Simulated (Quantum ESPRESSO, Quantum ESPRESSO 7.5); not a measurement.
# W(100): thickness series by an ASE script

Wanted: a thickness series of W(100), driven from Python.

Method: plane-wave DFT, PBE, GBRV ultrasoft pseudopotentials, in Quantum ESPRESSO 7.5.

The experiments to compare with:

“Anisotropic work function of elemental crystals” (2019, arxiv:1902.07811) quotes from earlier work for W (clean (100) face, which reconstructs): work function (clean (100) face, which reconstructs) 4.65 eV.

### Step 1. The structure

The cell holds 8 atoms: 8 W. Cell: a = 3.160 Å, b = 3.160 Å, c = 26.060 Å, α = 90.0°, β = 90.0°, γ = 90.0°. It derives from W. Vacuum lies along c.

Coordinates:

```
CELL_PARAMETERS angstrom
3.16000 0.00000 0.00000
0.00000 3.16000 0.00000
0.00000 0.00000 26.06000
ATOMIC_POSITIONS crystal
W 0.50000 0.50000 0.28780
W 0.00000 0.00000 0.34843
W 0.50000 0.50000 0.40906
W 0.00000 0.00000 0.46969
W 0.50000 0.50000 0.53031
W 0.00000 0.00000 0.59094
W 0.50000 0.50000 0.65157
W 0.00000 0.00000 0.71220
```

### Step 2. The script

ASE writes the inputs, starts pw.x and reads the results. Under ESM bc1 the zero of energy of a symmetric slab is the vacuum, so the work function is minus the Fermi level.

Input file run.py:

```python
import json
import numpy as np
from ase.build import bcc100
from ase.calculators.espresso import Espresso, EspressoProfile

profile = EspressoProfile(command='mpirun -n 4 pw.x -nk 4', pseudo_dir='../pseudo')
pseudopotentials = {'W': 'w_pbe_v1.2.uspp.F.UPF'}
system = {'ecutwfc': 40, 'ecutrho': 200, 'occupations': 'smearing', 'smearing': 'mv', 'degauss': 0.02}


def calculator(name, kpts, **extra):
    data = dict(control=dict(tprnfor=True, verbosity='high', disk_io='none'),
                system=system | extra,
                electrons=dict(conv_thr=1e-07, mixing_beta=0.4, mixing_mode='local-TF',
                               electron_maxstep=100))
    return Espresso(profile=profile, directory=name, pseudopotentials=pseudopotentials, kpts=kpts, input_data=data)


def centre(atoms):
    z = atoms.positions[:, 2]
    atoms.positions[:, 2] -= (z.max() + z.min()) / 2  # ESM wants the slab about z = 0
    return atoms


rows = []
for n in [3, 4, 5, 6, 7, 8]:
    slab = centre(bcc100('W', size=(1, 1, n), a=3.16, vacuum=7.5, periodic=True))
    slab.set_initial_magnetic_moments([0.0] * n)
    slab.calc = calculator(f'n{n}', (10, 10, 1), assume_isolated='esm', esm_bc='bc1')
    energy = slab.get_potential_energy()
    work = -slab.calc.get_fermi_level()
    force = slab.get_forces()[-1, 2]
    rows.append([n, energy, work, force])
    print(f'{n} layers: E = {energy:.5f} eV, work function {work:.3f} eV, force on the top atom {force:+.3f} eV/A')

n, energy = np.array(rows)[:, :2].T
slope, offset = np.polyfit(n[1:], energy[1:], 1)
area = np.linalg.norm(np.cross(*slab.cell[:2]))
gamma = offset / (2 * area) * 16.0218
print(f'bulk energy from the slope {slope:.5f} eV an atom; unrelaxed surface energy {gamma:.3f} J/m^2')
json.dump(dict(rows=rows, slope=slope, gamma=gamma), open('result.json', 'w'))
```

The run is started by

```bash
> OMP_NUM_THREADS=1 python run.py
```

The program printed:

```text
3 layers: E = -6490.17606 eV, work function 4.337 eV, force on the top atom -1.157 eV/A
4 layers: E = -8655.29652 eV, work function 4.192 eV, force on the top atom -1.389 eV/A
5 layers: E = -10820.55282 eV, work function 4.233 eV, force on the top atom -1.379 eV/A
6 layers: E = -12985.71017 eV, work function 4.256 eV, force on the top atom -1.414 eV/A
7 layers: E = -15150.89937 eV, work function 4.221 eV, force on the top atom -1.402 eV/A
8 layers: E = -17316.04417 eV, work function 4.228 eV, force on the top atom -1.367 eV/A
bulk energy from the slope -2165.18419 eV an atom; unrelaxed surface energy 4.336 J/m^2
```

Run time: 13 min. Hardware: 4 MPI ranks of Arm Neoverse V2, shared host; peak memory 1.2 GiB.

The input that ASE wrote for the first run, and its log:

```
&CONTROL
   verbosity        = 'high'
   tprnfor          = .true.
   disk_io          = 'none'
   pseudo_dir       = '../pseudo'
/
&SYSTEM
   ecutwfc          = 40
   ecutrho          = 200
   occupations      = 'smearing'
   degauss          = 0.02
   smearing         = 'mv'
   assume_isolated  = 'esm'
   esm_bc           = 'bc1'
   ntyp             = 1
   nat              = 3
   ibrav            = 0
/
&ELECTRONS
   electron_maxstep = 100
   conv_thr         = 1e-07
   mixing_mode      = 'local-TF'
   mixing_beta      = 0.4
/
&IONS
/
&CELL
/
&FCP
/
&RISM
/
ATOMIC_SPECIES
W 183.84 w_pbe_v1.2.uspp.F.UPF

K_POINTS automatic
10 10 1  0 0 0

CELL_PARAMETERS angstrom
3.16000000000000 0.00000000000000 0.00000000000000
0.00000000000000 3.16000000000000 0.00000000000000
0.00000000000000 0.00000000000000 18.16000000000000

ATOMIC_POSITIONS angstrom
W 0.0000000000 0.0000000000 -1.5800000000  
W 1.5800000000 1.5800000000 0.0000000000  
W 0.0000000000 0.0000000000 1.5800000000
```

```text
Program PWSCF v.7.5 starts
[citation notice left out]

     Parallel version (MPI & OpenMP), running on       4 processor cores
     Number of MPI processes:                 4
     Threads/MPI process:                     1

     MPI processes distributed on     1 nodes
[... 1 line left out ...]

Warning: card &CELL ignored
Warning: card &FCP ignored
Warning: card &RISM ignored

     Current dimensions of program PWSCF are:
     Max number of different atomic species (ntypx) = 10
     Max number of k-points (npk) =  40000
     Max angular momentum in pseudopotentials (lmaxx) =  4
     Message from routine setup:
     using ibrav=0 with symmetry is DISCOURAGED, use correct ibrav instead

     K-points division:     npool     =       4
     Subspace diagonalization in iterative solution of the eigenvalue problem:
     a serial algorithm will be used

     G-vector sticks info
     --------------------
     sticks:   dense  smooth     PW     G-vecs:    dense   smooth      PW
     Sum         569     441    145                58387    41547    7341

     Using Slab Decomposition

     bravais-lattice index     =            0
     lattice parameter (alat)  =       5.9715  a.u.
     unit-cell volume          =    1223.7328 (a.u.)^3
     number of atoms/cell      =            3
     number of atomic types    =            1
     number of electrons       =        42.00
     number of Kohn-Sham states=           25
     kinetic-energy cutoff     =      40.0000  Ry
     charge density cutoff     =     200.0000  Ry
     scf convergence threshold =      1.0E-07
     mixing beta               =       0.4000
     number of iterations used =            8  local-TF  mixing
     Exchange-correlation= SLA  PW   PBE  PBE
                           (   1   4   3   4   0   0   0)

     Effective Screening Medium Method
     =================================
     Boundary Conditions: Vacuum-Slab-Vacuum
     total charge in unit cell        =   0.0000
     grid points for fit at edges     =        4

[... 10 lines left out ...]
     PseudoPot. # 1 for W  read from file:
     ../pseudo/w_pbe_v1.2.uspp.F.UPF
     Pseudo is Ultrasoft + core correction, Zval = 14.0
     Generated by new atomic code, or converted to UPF format
     Using radial grid of  923 points,  8 beta functions with:
                l(1) =   0
                l(2) =   0
                l(3) =   0
                l(4) =   1
                l(5) =   1
                l(6) =   2
                l(7) =   2
                l(8) =   3
     Q(r) pseudized with  6 coefficients,  rinner =    1.350   1.350   1.350
                                                       1.350   1.350   1.350
                                                       1.350

     atomic species   valence    mass     pseudopotential
     W                14.00   183.84000     W ( 1.00)

     16 Sym. Ops., with inversion, found

[... 718 lines left out ...]
   -42.4644 -42.2281 -42.1359 -42.1359 -12.2935  -9.2279  -9.0818  -8.8097
    -6.5794  -5.1408  -5.1408  -4.6701  -4.5668  -4.5468  -3.9877  -3.9877
    -3.5637

     occupation numbers
     1.0000   1.0000   1.0000   1.0000   1.0000   1.0000   1.0000   1.0000
     1.0000   1.0000   1.0000   1.0000   1.0000   1.0000   1.0000   1.0000
     1.0000   1.0018   1.0018   1.0730   0.9683   0.9331   0.0100   0.0100
     0.0000

[... 200 lines left out ...]

     the Fermi energy is    -4.3371 ev

!    total energy              =    -477.01918392 Ry
     estimated scf accuracy    <       0.00000005 Ry
     smearing contrib. (-TS)   =      -0.00083728 Ry
     internal energy E=F+TS    =    -477.01834664 Ry

     The total energy is F=E-TS. E is the sum of the following terms:
     one-electron contribution =    1777.64203414 Ry
     hartree contribution      =    -904.78342930 Ry
     xc contribution           =    -123.19964782 Ry
     ewald contribution        =   -1226.67730366 Ry

     convergence has been achieved in  34 iterations

     negative rho (up, down):  2.015E-01 0.000E+00

     Forces acting on atoms (cartesian axes, Ry/au):

     atom    1 type  1   force =     0.00000000    0.00000000    0.04500270
     atom    2 type  1   force =     0.00000000    0.00000000    0.00000000
     atom    3 type  1   force =     0.00000000    0.00000000   -0.04500270
     The non-local contrib.  to forces
     atom    1 type  1   force =     0.00000000    0.00000000   -0.27918875
     atom    2 type  1   force =     0.00000000    0.00000000    0.00000000
     atom    3 type  1   force =     0.00000000    0.00000000    0.27918875
     The ionic contribution  to forces
     atom    1 type  1   force =    -0.00000000   -0.00000000 -130.06833305
     atom    2 type  1   force =     0.00000000    0.00000000   -0.00000000
     atom    3 type  1   force =    -0.00000000   -0.00000000  130.06833305
     The local contribution  to forces
     atom    1 type  1   force =    -0.00000000    0.00000000  130.43081108
     atom    2 type  1   force =     0.00000000    0.00000000    0.00000781
     atom    3 type  1   force =     0.00000000    0.00000000 -130.43079545
     The core correction contribution to forces
     atom    1 type  1   force =     0.00000000    0.00000000   -0.03735256
     atom    2 type  1   force =     0.00000000    0.00000000   -0.00000000
     atom    3 type  1   force =     0.00000000    0.00000000    0.03735256
     The Hubbard contrib.    to forces
     atom    1 type  1   force =     0.00000000    0.00000000    0.00000000
     atom    2 type  1   force =     0.00000000    0.00000000    0.00000000
     atom    3 type  1   force =     0.00000000    0.00000000    0.00000000
     The SCF correction term to forces
     atom    1 type  1   force =    -0.00000000   -0.00000000   -0.00092620
     atom    2 type  1   force =     0.00000000   -0.00000000    0.00000000
     atom    3 type  1   force =     0.00000000    0.00000000    0.00092621

     Total force =     0.063643     Total SCF correction =     0.001310
     Message from routine punch:
     Nothing written, as per user request (disk_io='none')

[... 1 line left out ...]

[... 1 line left out ...]

[... 1 line left out ...]

[... 3 lines left out ...]

[... 1 line left out ...]

[... 2 lines left out ...]

[... 1 line left out ...]

[... 1 line left out ...]

=------------------------------------------------------------------------------=
   JOB DONE.
=------------------------------------------------------------------------------=
```

This step gave:

- surface energy: 4.336 J/m²
- work function of the thickest slab: 4.228 eV

Work function against layers:

| layers | work function (eV) |
| --- | --- |
| 3.00 | 4.34 |
| 4.00 | 4.19 |
| 5.00 | 4.23 |
| 6.00 | 4.26 |
| 7.00 | 4.22 |
| 8.00 | 4.23 |

Force on the top atom along the normal against layers:

| layers | force on the top atom along the normal (eV/Å) |
| --- | --- |
| 3.00 | -1.16 |
| 4.00 | -1.39 |
| 5.00 | -1.38 |
| 6.00 | -1.41 |
| 7.00 | -1.40 |
| 8.00 | -1.37 |

The energy less the bulk line's slope by layers:

| layers | energy less the bulk line's slope (meV) |
| --- | --- |
| 3.00 | 5376 |
| 4.00 | 5440 |
| 5.00 | 5368 |
| 6.00 | 5395 |
| 7.00 | 5390 |
| 8.00 | 5429 |

### Step 3. Running the series: PBE, SSSP efficiency

Level of this step: plane-wave DFT, PBE, SSSP efficiency pseudopotentials (Quantum ESPRESSO 7.5).

run.py is the input of step 2 with these lines changed:

```diff
@@ -6,4 +6,4 @@
 profile = EspressoProfile(command='mpirun -n 4 pw.x -nk 4', pseudo_dir='../pseudo')
-pseudopotentials = {'W': 'w_pbe_v1.2.uspp.F.UPF'}
-system = {'ecutwfc': 40, 'ecutrho': 200, 'occupations': 'smearing', 'smearing': 'mv', 'degauss': 0.02}
+pseudopotentials = {'W': 'W_pbe_v1.2.uspp.F.UPF'}
+system = {'ecutwfc': 45, 'ecutrho': 360, 'occupations': 'smearing', 'smearing': 'mv', 'degauss': 0.02}
```

The run is started by

```bash
> OMP_NUM_THREADS=1 python run.py
```

The program printed:

```text
3 layers: E = -6490.33065 eV, work function 4.327 eV, force on the top atom -1.153 eV/A
4 layers: E = -8655.50340 eV, work function 4.183 eV, force on the top atom -1.388 eV/A
5 layers: E = -10820.81110 eV, work function 4.221 eV, force on the top atom -1.381 eV/A
6 layers: E = -12986.02130 eV, work function 4.244 eV, force on the top atom -1.419 eV/A
7 layers: E = -15151.26348 eV, work function 4.209 eV, force on the top atom -1.410 eV/A
8 layers: E = -17316.46021 eV, work function 4.215 eV, force on the top atom -1.366 eV/A
bulk energy from the slope -2165.23660 eV an atom; unrelaxed surface energy 4.338 J/m^2
```

The job ended after 16 min (4 MPI ranks; peak memory 2 GiB).

Read from the output:

```
surface energy                     : 4.338 J/m²
work function of the thickest slab : 4.215 eV
```

The work function by layers:

| layers | work function (eV) |
| --- | --- |
| 3.00 | 4.33 |
| 4.00 | 4.18 |
| 5.00 | 4.22 |
| 6.00 | 4.24 |
| 7.00 | 4.21 |
| 8.00 | 4.22 |

Table of force on the top atom along the normal by layers:

| layers | force on the top atom along the normal (eV/Å) |
| --- | --- |
| 3.00 | -1.15 |
| 4.00 | -1.39 |
| 5.00 | -1.38 |
| 6.00 | -1.42 |
| 7.00 | -1.41 |
| 8.00 | -1.37 |

Table of energy less the bulk line's slope by layers:

| layers | energy less the bulk line's slope (meV) |
| --- | --- |
| 3.00 | 5379 |
| 4.00 | 5443 |
| 5.00 | 5372 |
| 6.00 | 5398 |
| 7.00 | 5393 |
| 8.00 | 5433 |

### Step 4. The script, with ecutrho = 20

One more run, with a changed input.

Level of this step: plane-wave DFT, PBE, GBRV ultrasoft pseudopotentials (Quantum ESPRESSO 7.5).

run.py is the input of step 2 with these lines changed:

```diff
@@ -7,3 +7,3 @@
 pseudopotentials = {'W': 'w_pbe_v1.2.uspp.F.UPF'}
-system = {'ecutwfc': 40, 'ecutrho': 200, 'occupations': 'smearing', 'smearing': 'mv', 'degauss': 0.02}
+system = {'ecutwfc': 40, 'ecutrho': 20, 'occupations': 'smearing', 'smearing': 'mv', 'degauss': 0.02}
 
@@ -14,3 +14,3 @@
                 electrons=dict(conv_thr=1e-07, mixing_beta=0.4, mixing_mode='local-TF',
-                               electron_maxstep=100))
+                               electron_maxstep=60))
     return Espresso(profile=profile, directory=name, pseudopotentials=pseudopotentials, kpts=kpts, input_data=data)
@@ -25,3 +25,3 @@
 rows = []
-for n in [3, 4, 5, 6, 7, 8]:
+for n in [3, 4, 5]:
     slab = centre(bcc100('W', size=(1, 1, n), a=3.16, vacuum=7.5, periodic=True))
```

The run is started by

```bash
> OMP_NUM_THREADS=1 python run.py
```

The program printed:

```text
subprocess.CalledProcessError: the calculator's command failed
```

It took 2 s on 4 MPI ranks; peak memory 0.33 GiB.

The input that ASE wrote for the run that failed, and its log:

```
&CONTROL
   verbosity        = 'high'
   tprnfor          = .true.
   disk_io          = 'none'
   pseudo_dir       = '../pseudo'
/
&SYSTEM
   ecutwfc          = 40
   ecutrho          = 20
   occupations      = 'smearing'
   degauss          = 0.02
   smearing         = 'mv'
   assume_isolated  = 'esm'
   esm_bc           = 'bc1'
   ntyp             = 1
   nat              = 3
   ibrav            = 0
/
&ELECTRONS
   electron_maxstep = 60
   conv_thr         = 1e-07
   mixing_mode      = 'local-TF'
   mixing_beta      = 0.4
/
&IONS
/
&CELL
/
&FCP
/
&RISM
/
ATOMIC_SPECIES
W 183.84 w_pbe_v1.2.uspp.F.UPF

K_POINTS automatic
10 10 1  0 0 0

CELL_PARAMETERS angstrom
3.16000000000000 0.00000000000000 0.00000000000000
0.00000000000000 3.16000000000000 0.00000000000000
0.00000000000000 0.00000000000000 18.16000000000000

ATOMIC_POSITIONS angstrom
W 0.0000000000 0.0000000000 -1.5800000000  
W 1.5800000000 1.5800000000 0.0000000000  
W 0.0000000000 0.0000000000 1.5800000000
```

```text
Program PWSCF v.7.5 starts
[citation notice left out]

     Parallel version (MPI & OpenMP), running on       4 processor cores
     Number of MPI processes:                 4
     Threads/MPI process:                     1

     MPI processes distributed on     1 nodes
[... 1 line left out ...]

Warning: card &CELL ignored
Warning: card &FCP ignored
Warning: card &RISM ignored

     Current dimensions of program PWSCF are:
     Max number of different atomic species (ntypx) = 10
     Max number of k-points (npk) =  40000
     Max angular momentum in pseudopotentials (lmaxx) =  4

 %%%%%%%%%%%%%%%%%%%%%%%%%%%%%%%%%%%%%%%%%%%%%%%%%%%%%%%%%%%%%%%%%%%%%%%%%%%%%%
     Error in routine set_cutoff (1):
     ecutrho <= ecutwfc?!?
 %%%%%%%%%%%%%%%%%%%%%%%%%%%%%%%%%%%%%%%%%%%%%%%%%%%%%%%%%%%%%%%%%%%%%%%%%%%%%%

     stopping ...
```

The program refused the input before any cycle.

The fault put into the input: a density cutoff under four times the waves' (ecutrho = 20).

ecutrho can't lie under ecutwfc; four times for norm-conserving files and more for ultrasoft ones is the rule.

### Step 5. By hand

γ = (E_N − N e_bulk)/(2A). The excess of the thickest slab is 5.429 eV and A = 9.986 Å²: 5.429/(2 × 9.986) × 16.02 = 4.36 J/m² (1 eV/Å² = 16.02 J/m²); the fit's intercept gives 4.34.

### Step 6. Results

* work function of the thickest slab, PBE, GBRV ultrasoft: 4.23 eV
* unrelaxed surface energy, PBE, GBRV ultrasoft: 4.34 J/m²
* work function of the thickest slab, PBE, SSSP efficiency: 4.22 eV
* unrelaxed surface energy, PBE, SSSP efficiency: 4.34 J/m²

In words: The thickest slab gives a work function of 4.23 eV and the series an unrelaxed surface energy of 4.34 J/m² (PBE, GBRV ultrasoft). The work function swings by 0.15 eV over 3 to 8 layers and by 0.01 eV over the last step; confined states crossing the Fermi level and the finite mesh both contribute. From 4 layers on it stays within 0.1 eV. The force on the top atom of the thickest slab points inwards (1.37 eV/Å). The slabs are cut from the bulk at the tabulated lattice constant and not relaxed; the surface energy comes from a straight line through the energies of all but the thinnest slab. Spin-orbit coupling is left out; depending on the atoms that carry the levels of interest, it can split and shift them by tenths of an eV to an eV or more.

Computed beside measured:

| quantity | measured | PBE, GBRV | PBE, SSSP efficiency |
| --- | --- | --- | --- |
| work function (clean (100) face, which reconstructs) (eV) | 4.65 | 4.23 (-0.42 eV) | 4.22 (-0.43 eV) |

Measured values from arxiv:1902.07811 (2019).

Verdict: The grades are ours: good and fair within 3 and 7 % for the work function. Other measurements of the same face can differ from the value quoted by 0.1 to 0.2 eV.

[Logs are printed without paths, hosts, clocks, repeated set-up lines and the standing remarks that a program may print on its own settings, such as how far it seeks lower states.]

[Hosts, paths, dates, database ids (printed as entryN), source tags and the programs' standing remarks are cut or masked in the printed files.]

[Maps of the electrostatic potential energy from the unnamed code leave out the sawtooth potential of an applied field or a dipole correction, so their vacuum need not be flat; planar profiles and work functions include it.]
